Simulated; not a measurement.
# From PBE to G0W0: TlGaSe2 (I4/mcm), part 2 of 2

Aim: the quasiparticle gap of TlGaSe2 (I4/mcm), starting from PBE.

PBE, then G0W0 on it, plane waves, PAW. Known limits of the many-body steps: finite bands, screening cutoff and k mesh; no spin-orbit coupling in G0W0; d shells not analysed.

So far. Step 2 (The PBE band structure): Over mesh and path the gap is 0.465 eV, from k = (-0.454, 0.546, 0.454) to k = (-0.500, 0.500, 0.500), and equal within 1 meV to the least direct gap at k = (-0.500, 0.500, 0.500).

In doubt: masses and optical values from hybrid runs of this build are listed as unsure (in some of the runs), which bears on the screening that GW takes from such a start.

### 3. The quasiparticle correction

G0W0 replaces the xc potential by a self-energy built once from the orbitals of the start. Levels are corrected in the window of bands that the input names, at points of the mesh.

This step: G0W0 on PBE, plane waves, PAW.

Input file input.yaml:

```yaml
crystal:
  lattice:
    - [-4.0265, 4.0265, 3.2085]
    - [4.0265, -4.0265, 3.2085]
    - [4.0265, 4.0265, -3.2085]
  atoms:
    - { symbol: Tl, position: [0.25, 0.25, 0.0] }
    - { symbol: Tl, position: [0.75, 0.75, 0.0] }
    - { symbol: Ga, position: [0.75, 0.25, 0.5] }
    - { symbol: Ga, position: [0.25, 0.75, 0.5] }
    - { symbol: Se, position: [0.657, 0.157, 0.814] }
    - { symbol: Se, position: [0.157, 0.343, 0.5] }
    - { symbol: Se, position: [0.343, 0.843, 0.186] }
    - { symbol: Se, position: [0.843, 0.657, 0.5] }
kpoints:
  mp_grid: { grid: [4, 4, 4] }
hamiltonian:
  xc: pbe
scf:
  occupations: { method: fixed }
gw:
  n_empty_bands: 956
  ecut_chi: 160.0
  qp_bands: [v2, c2]
  qp_kpoints: band_edges
  screening: { model: contour_deformation }
```

Launch:

```bash
$ dft run input.yaml --threads 3 --pin off --max-ram 64512MiB --backend cuda --events-out ev --progress --plain --runs-dir out --devices 1 --max-vram 24GiB  # rebuilt from the run's record
```

Numbers of over 12 decimals in the logs are rounded to 6 here.

The program printed:

```text
GPUs: using 1 of 1 available (devices: 1).
[...]
GPU FFT provider: cuFFT
GPU libraries: cuBLAS 13.8.2, cuFFT 12.4.0, cuSOLVER 12.3.4
Crystal: 8 atoms, lattice volume = 208.074 Å³
Basis set: ecut = 420 eV, 4047 PW (Γ)
Bands: 70, of which v1, the nominal top of the filled ones, is band 58 counted from 1 (57 counted from 0)
Symmetry: 16 space group operations
[...]
k-points: 13 of 64
[...]
GPU buffer pool allocated for 91125 grid points (all kernels)
[...]
SCF iter   1: F=—  HF=-52335.017903 eV  |F-HF|=—  |Δ(HF+E_count)|=         —  Δρ=7.53e-4  dr2=7.79e-4  ethr=1.77e-3  ⟨swp⟩=5.0  Hψ=3054  notcnv=0  defer=125
[...]
SCF iter   7: F=-52335.018325 eV  HF=-52335.018325 eV  |F-HF|=2.63e-8  |Δ(HF+E_count)|=   7.35e-8  Δρ=2.99e-6  dr2=1.86e-8  ethr=8.62e-11  ⟨swp⟩=9.2  Hψ=3643  notcnv=0
SCF 1 converged in 7 iterations: F = -52335.018325 eV  dr2 = 1.86e-8
[...]
NSCF: frozen V_eff on 13 k-points
the band table was solved once the SCF had ended and its energy, with any forces and stress, was formed, with the checks that follow a solve (3600 applications of the Hamiltonian). They found nothing against the state; the energy, forces and stress were not computed again (output.eigenvalues in the input reference)
[...]
G₀W₀ screening: q 1/13
[... further progress lines ...]
[...]
SCF converged after 7 iterations
Free energy (F): -52335.018325 eV
[...]
Internal energy: -52335.018325 eV  (E = F + TS)
E sigma→0 (E₀):  -52335.018325 eV
Fermi energy:    7.606381 eV
[...]
--- Band table (eV; the first three rows and the last of 13) ---
  k-point 0: bands = [... 54 lower, 6.5354, 6.5537, 6.7501, 6.7501, 10.3109, 10.5690, 10.9935, 10.9935, ... 8 higher]
  k-point 1: bands = [... 54 lower, 6.0582, 6.4011, 6.8997, 7.0688, 9.6162, 9.7544, 10.3957, 11.6809, ... 8 higher]
  k-point 2: bands = [... 54 lower, 6.0133, 6.7306, 6.7912, 6.9707, 8.7999, 9.6113, 9.7044, 10.8259, ... 8 higher]
  k-point 12: bands = [... 54 lower, 6.0076, 6.0076, 6.9973, 7.6064, 8.0701, 10.4869, 10.9602, 10.9602, ... 8 higher]
--- G₀W₀: contour deformation, 8 samples at zero and on the imaginary axis and 2 off it, 64 q-points, 956 empty bands' worth ---
  eigenvalues of the whole cell's RPA ε∞ on this k-mesh (on a slab, of 1 + 4πα/V) = 8.7380, 8.7380, 9.2845; static W/v taken at q = 0 is 0.112045
  bands read: the sum over 1014 bands ends inside a degenerate multiplet in 1 slot, whose members it reads at an even weight; the widest, k=12: bands 1014 to 1015 (counted from 1) at 1/2 each
  gw.qp_kpoints: band_edges: 9 of 13 stored k-points solved, in 1 pass; an edge of the gap read off the rows below is read off those points alone
    valence top: of the k-points left out ik 10 came nearest to being solved in a further pass, in band 58 (counted from 1, as in the quasiparticle table): it holds the edge there only if its correction is more favourable than any solved in that band by at least 0.492 eV; those differ by 0.033 eV
    conduction bottom: of the k-points left out ik 10 came nearest to being solved in a further pass, in band 59 (counted from 1, as in the quasiparticle table): it holds the edge there only if its correction is more favourable than any solved in that band by at least 1.033 eV; those differ by 0.222 eV
    ik  band        ε_KS         Σx   Σc(E_QP)       V_xc       Z   E_QP_lin       E_QP  E_QP is
     1    57      6.8997   -17.6604     1.6346   -15.2629  0.7517     6.1234     6.1370  root
     1    58      7.0688   -17.8524     1.7478   -15.3562  0.7486     6.3077     6.3204  root
     1    59      9.6162    -9.8273    -3.2601   -13.0592  0.7706     9.5879     9.5879  root
     1    60      9.7544    -8.4733    -3.6507   -12.1823  0.7902     9.8127     9.8127  root
     2    57      6.7912   -16.7260     1.4307   -14.5299  0.7525     6.0114     6.0258  root
     2    58      6.9707   -17.2593     1.5909   -14.9392  0.7520     6.2299     6.2416  root
     2    59      8.7999    -9.1588    -3.0723   -12.1740  0.7844     8.7429     8.7428  root
     2    60      9.6113    -8.4309    -3.5741   -12.0615  0.7927     9.6679     9.6678  root
     4    57      6.7194   -17.3611     1.7967   -14.8158  0.7447     5.9566     5.9708  root
     4    58      7.0250   -17.3754     1.4868   -15.1350  0.7527     6.2587     6.2715  root
     4    59      9.4703    -9.5098    -3.5954   -13.2240  0.7821     9.5892     9.5890  root
     4    60      9.8325    -8.7363    -3.5781   -12.3217  0.7796     9.8398     9.8398  root
     5    57      6.7323   -17.0752     1.5527   -14.7606  0.7482     5.9555     5.9704  root
     5    58      6.7323   -17.0752     1.5527   -14.7606  0.7482     5.9555     5.9704  root
     5    59      9.9267    -8.8254    -3.7805   -12.7204  0.7803    10.0413    10.0410  root
     5    60      9.9267    -8.8254    -3.7805   -12.7204  0.7803    10.0413    10.0410  root
     7    57      6.7480   -17.0884     1.6625   -14.6780  0.7450     5.9856     6.0001  root
     7    58      6.7480   -17.0884     1.6625   -14.6780  0.7450     5.9856     6.0001  root
     7    59      9.7895    -9.0902    -3.7592   -12.9859  0.7811     9.9263     9.9260  root
     7    60      9.7895    -9.0902    -3.7592   -12.9859  0.7811     9.9263     9.9260  root
     8    57      6.7557   -17.3421     1.9944   -14.5954  0.7371     5.9875     6.0034  root
     8    58      7.4021   -17.1306     1.0807   -15.3082  0.7583     6.6494     6.6605  root
     8    59      9.7322    -9.6210    -3.7991   -13.5851  0.7770     9.8977     9.8973  root
     8    60     10.1534    -7.6441    -3.6350   -11.2966  0.7898    10.1710    10.1710  root
     9    57      6.7405   -17.0058     1.8761   -14.3893  0.7394     5.9851     6.0001  root
     9    58      7.3186   -17.2522     1.2186   -15.2881  0.7572     6.5618     6.5733  root
     9    59      9.3079    -9.0725    -3.4382   -12.5327  0.7841     9.3299     9.3299  root
     9    60     10.2878    -7.8015    -3.7286   -11.5700  0.7866    10.3278    10.3277  root
    11    57      6.7468   -17.1276     1.8709   -14.5018  0.7404     5.9767     5.9920  root
    11    58      7.1940   -17.1600     1.3466   -15.0627  0.7541     6.4311     6.4435  root
    11    59      8.3902    -8.6386    -3.0677   -11.6616  0.7903     8.3455     8.3454  root
    11    60      9.8602    -9.3507    -3.8099   -13.3231  0.7774    10.0231    10.0227  root
    12    57      6.9973   -17.2651     1.8731   -14.6553  0.7404     6.2468     6.2607  root
    12    58      7.6064   -17.5593     1.0871   -15.7321  0.7597     6.8558     6.8663  root
    12    59      8.0701    -8.4330    -3.0568   -11.4502  0.7937     8.0306     8.0305  root
    12    60     10.4869   -10.6113    -4.1052   -14.9418  0.7640    10.7132    10.7122  root
```

Run time: 70 s. Hardware: 1 × NVIDIA H100 80GB HBM3 (shared by 3 runs) with 3 threads of AMD EPYC 7R13 (Zen 3), shared host; peak memory 4.5 GiB.

Numbers from this step:

| Item | Value |
| --- | --- |
| bands summed | 1014 |
| RPA ε∞ on this mesh (eigenvalues) | 8.738, 8.738, 9.285 |
| plane waves in the screening matrix | 987 |
| q-points in the mesh | 64 |
| G0W0 gap over the corrected points | 1.164 eV |
| k of the valence top | -0.5, -0.5, -0.5 |
| k of the conduction bottom | -0.5, -0.5, -0.5 |
| starting gap on the mesh | 0.4638 eV |
| Z at the valence top | 0.7597 |
| Z at the conduction bottom | 0.7937 |
| least direct G0W0 gap over the corrected points | 1.164 eV |

Over 9 of 13 irreducible mesh points the G0W0 gap is 1.164 eV, direct, at k = (-0.500, -0.500, -0.500). The PBE gap of this run on the mesh is 0.464 eV. The two states that bound the G0W0 gap lie that far apart at the start, so the correction of the gap is 1.164 − 0.464 = +0.700 eV. The start of this run differs from the step before in mesh (6×6×6 and 4×4×4).

Labels follow the order of the start: v1 is the top filled band, c1 the lowest empty one; levels that stay degenerate share a row, the window can cut a multiplet, doubted levels are not marked in this list, bands outside the window were not corrected, and the list may be a part of the corrected levels. Levels before and after the correction, in eV, zero at the valence-band top of each column:

```
           conduction bottom  valence top
Kohn-Sham               0.46         0.00
     G0W0               1.16         0.00
```

```
                         level  occupation  energy (eV)
Kohn-Sham  (-0.5 -0.5 -0.5) v2           2       -0.609
Kohn-Sham  (-0.5 -0.5 -0.5) v1           2        0.000
Kohn-Sham  (-0.5 -0.5 -0.5) c1           0        0.464
Kohn-Sham  (-0.5 -0.5 -0.5) c2           0        2.881
     G0W0  (-0.5 -0.5 -0.5) v2           2       -0.606
     G0W0  (-0.5 -0.5 -0.5) v1           2        0.000
     G0W0  (-0.5 -0.5 -0.5) c1           0        1.164
     G0W0  (-0.5 -0.5 -0.5) c2           0        3.846
```

The parts of the quasiparticle energy for the two states that bound the G0W0 gap, in eV on the run's own scale (QP = start + Σx + Σc − Vxc, with Σc at the quasiparticle energy):

```
             edge                         k  band  start       Σx      Σc      Vxc      Z     QP
      valence top  (-0.500, -0.500, -0.500)    58  7.606  −17.559   1.087  −15.732  0.760  6.866
conduction bottom  (-0.500, -0.500, -0.500)    59  8.070   −8.433  −3.057  −11.450  0.794  8.030
```

### 4. Spin-orbit coupling

This run has two-component orbitals with spin-orbit coupling.

This step: DFT, PBE with spin-orbit coupling, plane waves, PAW.

input.yaml, the sections that differ from step 3:

```yaml
kpoints:
  mp_grid: { grid: [6, 6, 6] }
  band_path:
    path:
      - [0.0, 0.0, 0.0]
      - [0.0, 0.0, 0.5]
      - [-0.5, 0.5, 0.5]
      - [0.4087408455, 0.4087408455, -0.4087408455]
      - [-0.4087408455, 0.5912591545, 0.4087408455]
      - [0.25, 0.25, 0.25]
      - [0.0, 0.5, 0.0]
      - [-0.4543704227, 0.5456295773, 0.4543704227]
    npoints: 1
scf:
  occupations: { method: fermi_dirac, width: 0.02 }
  n_extra_bands: 12
magnetization:
  noncollinear: true
  spin_orbit: true
output:
  forces: true
  stress: true
  eigenvalues: true
# crystal, hamiltonian: as in step 3
# gw: removed
```

The program printed:

```text
[...]
GPUs: using 1 of 1 available (devices: 1).
[...]
non-collinear run that drives no moment, with spin-orbit: no starting moment large enough to seed its density (crystal.atoms[].spin), no starting occupations that ask for one, no magnetisation constraint and no magnetic field, so the semilocal B_xc is pinned to zero
[...]
GPU FFT provider: cuFFT
GPU libraries: cuBLAS 13.8.2, cuFFT 12.4.0, cuSOLVER 12.3.4
Crystal: 8 atoms, lattice volume = 208.074 Å³
Basis set: ecut = 420 eV, 4047 PW (Γ), exchange–correlation on 90×90×90 points (8 copies of the dense FFT grid, shifted against one another)
Bands: 128, of which v1, the nominal top of the filled ones, is band 116 counted from 1 (115 counted from 0)
Symmetry: 16 space group operations + 16 with time reversal
[...]
k-points: 30 of 216
Projection manifold: j_resolved (fully-relativistic pseudo-atomic orbitals)
[...]
GPU buffer pool allocated for 91125 grid points (all kernels)
[...]
SCF iter   1: F=—  HF=-52409.103737 eV  |F-HF|=—  |Δ(HF+E_count)|=         —  Δρ=4.33e-2  dr2=5.06e0  dr2_m=0.00e0 (ungated)  ethr=3.10e-3  |M|=0.00e0 ∫|m|=0.00e0 μB  |m|>n=0.0e0 m-floor=0.0e0 τ_xc=0.0e0  β_m=0.30  ⟨swp⟩=6.0  Hψ=8612  notcnv=0
[...]
spin=Noncollinear: Resta preconditioning applied to the charge; magnetization (m_x, m_y, m_z) channels mix plain (no charge-response kernel on spin).
[...]
site 3: m = (+0.0000, +0.0000, +0.0000) μB, |m| = 0.0000 μB  (R = 0.99 Å)
  site 4: m = (+0.0000, +0.0000, +0.0000) μB, |m| = 0.0000 μB  (R = 0.99 Å)
  site 5: m = (+0.0000, +0.0000, +0.0000) μB, |m| = 0.0000 μB  (R = 0.99 Å)
  site 6: m = (+0.0000, +0.0000, +0.0000) μB, |m| = 0.0000 μB  (R = 0.99 Å)
  site 7: m = (+0.0000, +0.0000, +0.0000) μB, |m| = 0.0000 μB  (R = 0.99 Å)
Free energy (F): -52407.217274 eV
[...]
Internal energy: -52407.217271 eV  (E = F + TS)
E sigma→0 (E₀):  -52407.217273 eV
Entropy (-TS):   -0.000003 eV (-0.000 meV/atom)
Fermi energy:    7.751995 eV
[...]
--- Forces (eV/Å), atoms counted from 1 ---
  atom   1  Tl     0.00000000     0.00000000     0.00000000
  atom   2  Tl    -0.00000000     0.00000000     0.00000000
  atom   3  Ga     0.00000000     0.00000000     0.00000000
  atom   4  Ga     0.00000000     0.00000000     0.00000000
  atom   5  Se     0.56768401     0.56768401     0.00000000
  atom   6  Se    -0.56768401     0.56768401     0.00000000
  atom   7  Se    -0.56768401    -0.56768401     0.00000000
  atom   8  Se     0.56768401    -0.56768401     0.00000000
  max |Σ_I F_I| component: 1.11e-16 eV/Å
--- Stress (GPa, compression-positive) ---
        3.328618      -0.000000      -0.000000
       -0.000000       3.328618      -0.000000
        0.000000       0.000000       3.948209
  P = ⅓ Tr σ = 3.5351 GPa (35.351 kbar)
--- Band table (eV; the first three rows and the last of 30) ---
  k-point 0: bands = [... 112 lower, 6.7497, 6.7497, 6.8642, 6.8642, 10.0661, 10.0661, 10.5589, 10.5589, ... 8 higher]
  k-point 1: bands = [... 112 lower, 6.8553, 6.8553, 7.0441, 7.0441, 9.7297, 9.7297, 9.8826, 9.8826, ... 8 higher]
  k-point 2: bands = [... 112 lower, 6.8424, 6.8424, 7.1118, 7.1118, 9.0046, 9.0046, 9.5968, 9.5968, ... 8 higher]
  k-point 29: bands = [... 112 lower, 6.9839, 6.9839, 7.6077, 7.6077, 7.8886, 7.8886, 10.4764, 10.4764, ... 8 higher]
[key lines of the parts left out:]
SCF converged after 11 iterations
Magnetization: |M| = 0.0000 μB,  M = (+0.0000, +0.0000, +0.0000) μB
```

Run time: 7 s. Hardware: 1 × NVIDIA H100 80GB HBM3 (shared by 3 runs) with 3 threads; peak memory 1.3 GiB.

This step gave:

```yaml
pressure: 3.535 GPa
gap: 0.2802 eV
valence_top_at: k = (-0.454, 0.546, 0.454)
conduction_bottom_at: M
least_direct_gap: 0.2810 eV
```

Over mesh and listed points the gap is 0.280 eV, from k = (-0.454, 0.546, 0.454) to k = (-0.500, 0.500, 0.500), and equal within 1 meV to the least direct gap at k = (-0.500, 0.500, 0.500). PBE+SOC against PBE: 0.280 − 0.465 = −0.185 eV, with the same mesh, set of files (read in its fully relativistic form for the spin-orbit run) and cutoff, and both edges at the same k points. The spin-orbit run sees mesh and listed points alone, so its gap is an upper bound: the coupling can move an edge off these points, and the change over the zone, its sign included where it is small, is not known.

### 5. The runs together

Each gap is the least one over the points named; times are wall times on shared hosts, not benchmarks. A G0W0 time includes the run's own self-consistent start. Runs with listed points see these and the mesh alone, so an edge that moves elsewhere is missed. Rows marked * are further runs, not shown as steps, whose inputs differ from the G0W0 step on the same start in the columns given; solver thresholds can differ too. Symmetry makes (-0.500, 0.500, 0.500) and (-0.500, -0.500, -0.500) one point.

```
    level   mesh       files, cutoff     bands summed, screening                           points  gap (eV)               valence top         conduction bottom  least direct gap (eV)  time
      PBE  6×6×6  soft_2 PAW, 420 eV                           -                    mesh and path     0.465    (-0.454, 0.546, 0.454)    (-0.500, 0.500, 0.500)                  0.465  10 s
  PBE+SOC  6×6×6  soft_2 PAW, 420 eV                           -           mesh and listed points     0.280    (-0.454, 0.546, 0.454)    (-0.500, 0.500, 0.500)                  0.281   7 s
G0W0@PBE*  4×4×4  soft_2 PAW, 420 eV                  396, 80 eV  9 of 13 irreducible mesh points     1.023  (-0.500, -0.500, -0.500)  (-0.500, -0.500, -0.500)                  1.023  29 s
 G0W0@PBE  4×4×4  soft_2 PAW, 420 eV                1014, 160 eV  9 of 13 irreducible mesh points     1.164  (-0.500, -0.500, -0.500)  (-0.500, -0.500, -0.500)                  1.164  70 s
G0W0@PBE*  4×4×4  soft_2 PAW, 420 eV  1014, 160 eV, plasmon pole  9 of 13 irreducible mesh points     1.118  (-0.500, -0.500, -0.500)  (-0.500, -0.500, -0.500)                  1.118  85 s
```

### 6. Results

| Item | Value |
| --- | --- |
| PBE gap over mesh and path | 0.465 eV, from k = (-0.454, 0.546, 0.454) to k = (-0.500, 0.500, 0.500), and equal within 1 meV to the least direct gap at k = (-0.500, 0.500, 0.500) |
| G0W0@PBE gap over 9 of 13 irreducible mesh points | 1.164 eV, direct, at k = (-0.500, -0.500, -0.500) |
| PBE+SOC gap over mesh and listed points | 0.280 eV |
| GW settings | 4×4×4 mesh, 956 empty bands, screening to 160 eV |
| known limits | finite bands, screening cutoff and k mesh; no spin-orbit coupling in G0W0; d shells not analysed |

Over 9 of 13 irreducible mesh points the G0W0 gap is 1.164 eV, direct, at k = (-0.500, -0.500, -0.500). The PBE gap of this run on the mesh is 0.464 eV. The two states that bound the G0W0 gap lie that far apart at the start, so the correction of the gap is 1.164 − 0.464 = +0.700 eV. The valence state moves by 6.866 − 7.606 = −0.740 eV and the conduction state by 8.030 − 8.070 = −0.040 eV, on the run's own scale; with 396 bands the edge states move by −0.411 and +0.148 eV, so the split between the edges depends on the bands and cutoff. Over mesh and path, PBE puts the valence top at k = (-0.454, 0.546, 0.454), which is no corrected point. The start's gap on the mesh of the G0W0 run, 0.464 eV, is no wider than the 0.465 eV found there (the runs differ in mesh (6×6×6 and 4×4×4)), so it is not shown that this mesh misses an edge. Levels at other points were not corrected, so a lower G0W0 gap elsewhere in the zone is not ruled out. From 396 bands and 80 eV to 1014 bands and 160 eV the gap moves by 1.164 − 1.023 = +0.141 eV; bands and screening cutoff rise together, so their parts are not told apart. Two runs can't test a law of convergence, so the limit is not known. With the plasmon pole model in place of the contour deformation model and all else as in the G0W0@PBE row with 1014 bands, the gap differs by 1.118 − 1.164 = −0.046 eV. G0W0 on other starts in this series, not shown as steps and not all at these settings: 1.346 eV on r2SCAN (4×4×4, soft_2 PAW, 1014 bands, 160 eV) and 1.440 eV on HSE06 (4×4×4, soft_2 PAW, 1014 bands, 160 eV). PBE+SOC against PBE: 0.280 − 0.465 = −0.185 eV, with the same mesh, set of files (read in its fully relativistic form for the spin-orbit run) and cutoff, and both edges at the same k points. The spin-orbit run sees mesh and listed points alone, so its gap is an upper bound: the coupling can move an edge off these points, and the change over the zone, its sign included where it is small, is not known. What spin-orbit coupling does to the G0W0 levels was not computed, so no sum with the G0W0 gap is formed. The G0W0 runs are scalar-relativistic. One-shot GW is known to converge slowly in bands for compounds with shallow d shells. The cell holds Ga and Tl; the filling of the d shell and its place against the gap were not analysed here. No pair of G0W0 runs that differ in the mesh alone is shown (4×4×4 is a supercell whose nearest images lie 26 Å apart), so the error from the mesh is not known here. G0W0 is shown with one set of atomic data (soft_2 PAW), so the error from the files is not known here.

[Paths, hosts, dates, memory and timing lines, banners, echoed tables and standing remarks are left out of the program output.]

[Logs are printed without paths, hosts, clocks, repeated set-up lines and the standing remarks that a program may print on its own settings, such as how far it seeks lower states.]

[Runs of the session that timed out or met a known fault of the program may be left out.]

[Cells called generated may have been cut or substituted from an entry of the Crystallography Open Database or the Materials Project.]

[Hosts, paths, dates, database ids (printed as entryN), source tags and the programs' standing remarks are cut or masked in the printed files.]

[Where an RPA ε∞ is given, it is that of the G0W0 mesh and is not shown converged in it. Names of k-points follow the symmetry that the program found, which can be lower than the space group named. Band edges on a path are those of the sampled points; other points can move an edge, and change direct to indirect where valleys lie close.]

[Hybrid gaps are those of their k-mesh and are not shown converged in it.]
